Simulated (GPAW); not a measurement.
KCl (Sylvite), treated twice.

Symmetry: Fm-3m, No. 225, cubic system. The conventional cell has a = 6.293 Å, b = 6.293 Å, c = 6.293 Å, α = 90.00°, β = 90.00°, γ = 90.00°. K has 6 Cl at 3.15 Å nearest. Nearest to Cl lie 6 K at 3.15 Å. Farther neighbours and most contacts between anions are not listed.

```xyz
2
Lattice="0.0000 3.1465 3.1465 3.1465 0.0000 3.1465 3.1465 3.1465 0.0000" Properties=species:S:1:pos:R:3 pbc="T T T"
K     0.0000    0.0000    0.0000
Cl    3.1465    3.1465    3.1465
```

The cell and positions come from the Crystallography Open Database and are kept as given unless a step says otherwise.

The first (GPAW, G0W0 on PBE, PAW, 4×4×4 mesh, 259 bands, screening to 150 eV, Godby-Needs plasmon pole) moved the gap on the mesh from 5.19 eV to 8.00 eV.

Question: What gap does the second give (GPAW, G0W0 with rALDA vertex on PBE, PAW, 4×4×4 mesh, 120 bands, screening to 90 eV, Godby-Needs plasmon pole)?

7.95 eV, that is −0.05 eV from the first. 

These stock PAW sets were not made for GW.

In the G0W0 with rALDA vertex run levels were corrected at 1 k point alone, so a gap called «on the mesh» is the least over those, and an edge elsewhere would be missed.

Measured cost of this study's runs, whether or not they are used above (GPAW, PBE, KCl, 2 atoms, k-mesh 4×4×4, cutoff 450 eV), all on 4 MPI ranks of Arm Neoverse V1, shared host:

| run | bands | screening cutoff | frequencies | wall time |
| --- | --- | --- | --- | --- |
| states at fixed density | 269 | – | – | 12 s |
| GW | 259 | 150 eV | plasmon pole | 6.6 min |
| GW | 120 | 90 eV | plasmon pole | 75 s |

Each time is that of one step. Some steps read the files of earlier runs, which need not all be listed here.

[Paths, hosts, dates, memory and timing lines, banners, echoed tables and standing remarks are left out of the program output.]

[Logs are printed without paths, hosts, clocks, repeated set-up lines and the standing remarks that a program may print on its own settings, such as how far it seeks lower states.]

[Runs of the session that timed out or met a known fault of the program may be left out.]

[Hosts, paths, dates, database ids (printed as entryN), source tags and the programs' standing remarks are cut or masked in the printed files.]
